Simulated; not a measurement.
Records of electronic-structure calculations.

```
The energy per atom of HfFe2 (Fd-3m)
1.0
     0.00000    3.51620    3.51620
     3.51620    0.00000    3.51620
     3.51620    3.51620    0.00000
Hf Fe
2 4
Direct
  0.50000 0.50000 0.50000
  0.75000 0.75000 0.75000
  0.12500 0.12500 0.12500
  0.62500 0.12500 0.12500
  0.12500 0.62500 0.12500
  0.12500 0.12500 0.62500
# method: plane-wave PAW DFT, r2SCAN; relaxation of a reference phase for chemical potentials; PAW set soft_1
# program: unnamed code
# settings: cutoff 500 eV, 10×10×10 k-mesh, smearing width 0.05 eV, PAW set soft 1, starting moments 0 0 4 4 4 4 μB
# cost: 1 run, 2.3 min in all on 4 threads of Arm Neoverse V1, shared host (the runs of this entry)
# notes: The run is spin-polarised, with a total moment of 7.41 μB a cell (absolute 12.39).
# formation energy from Hf (hcp) and Fe (bcc): -0.258 eV/atom
# volume per atom, start and end: 14.41 and 14.49 Å³
# cell vectors at the end, lengths: 4.973, 4.973, 4.973 Å
# total moment per atom: 1.24 μB
```

[Logs are printed without paths, hosts, clocks, repeated set-up lines and the standing remarks that a program may print on its own settings, such as how far it seeks lower states.]

[Hosts, paths, dates, database ids (printed as entryN), source tags and the programs' standing remarks are cut or masked in the printed files.]
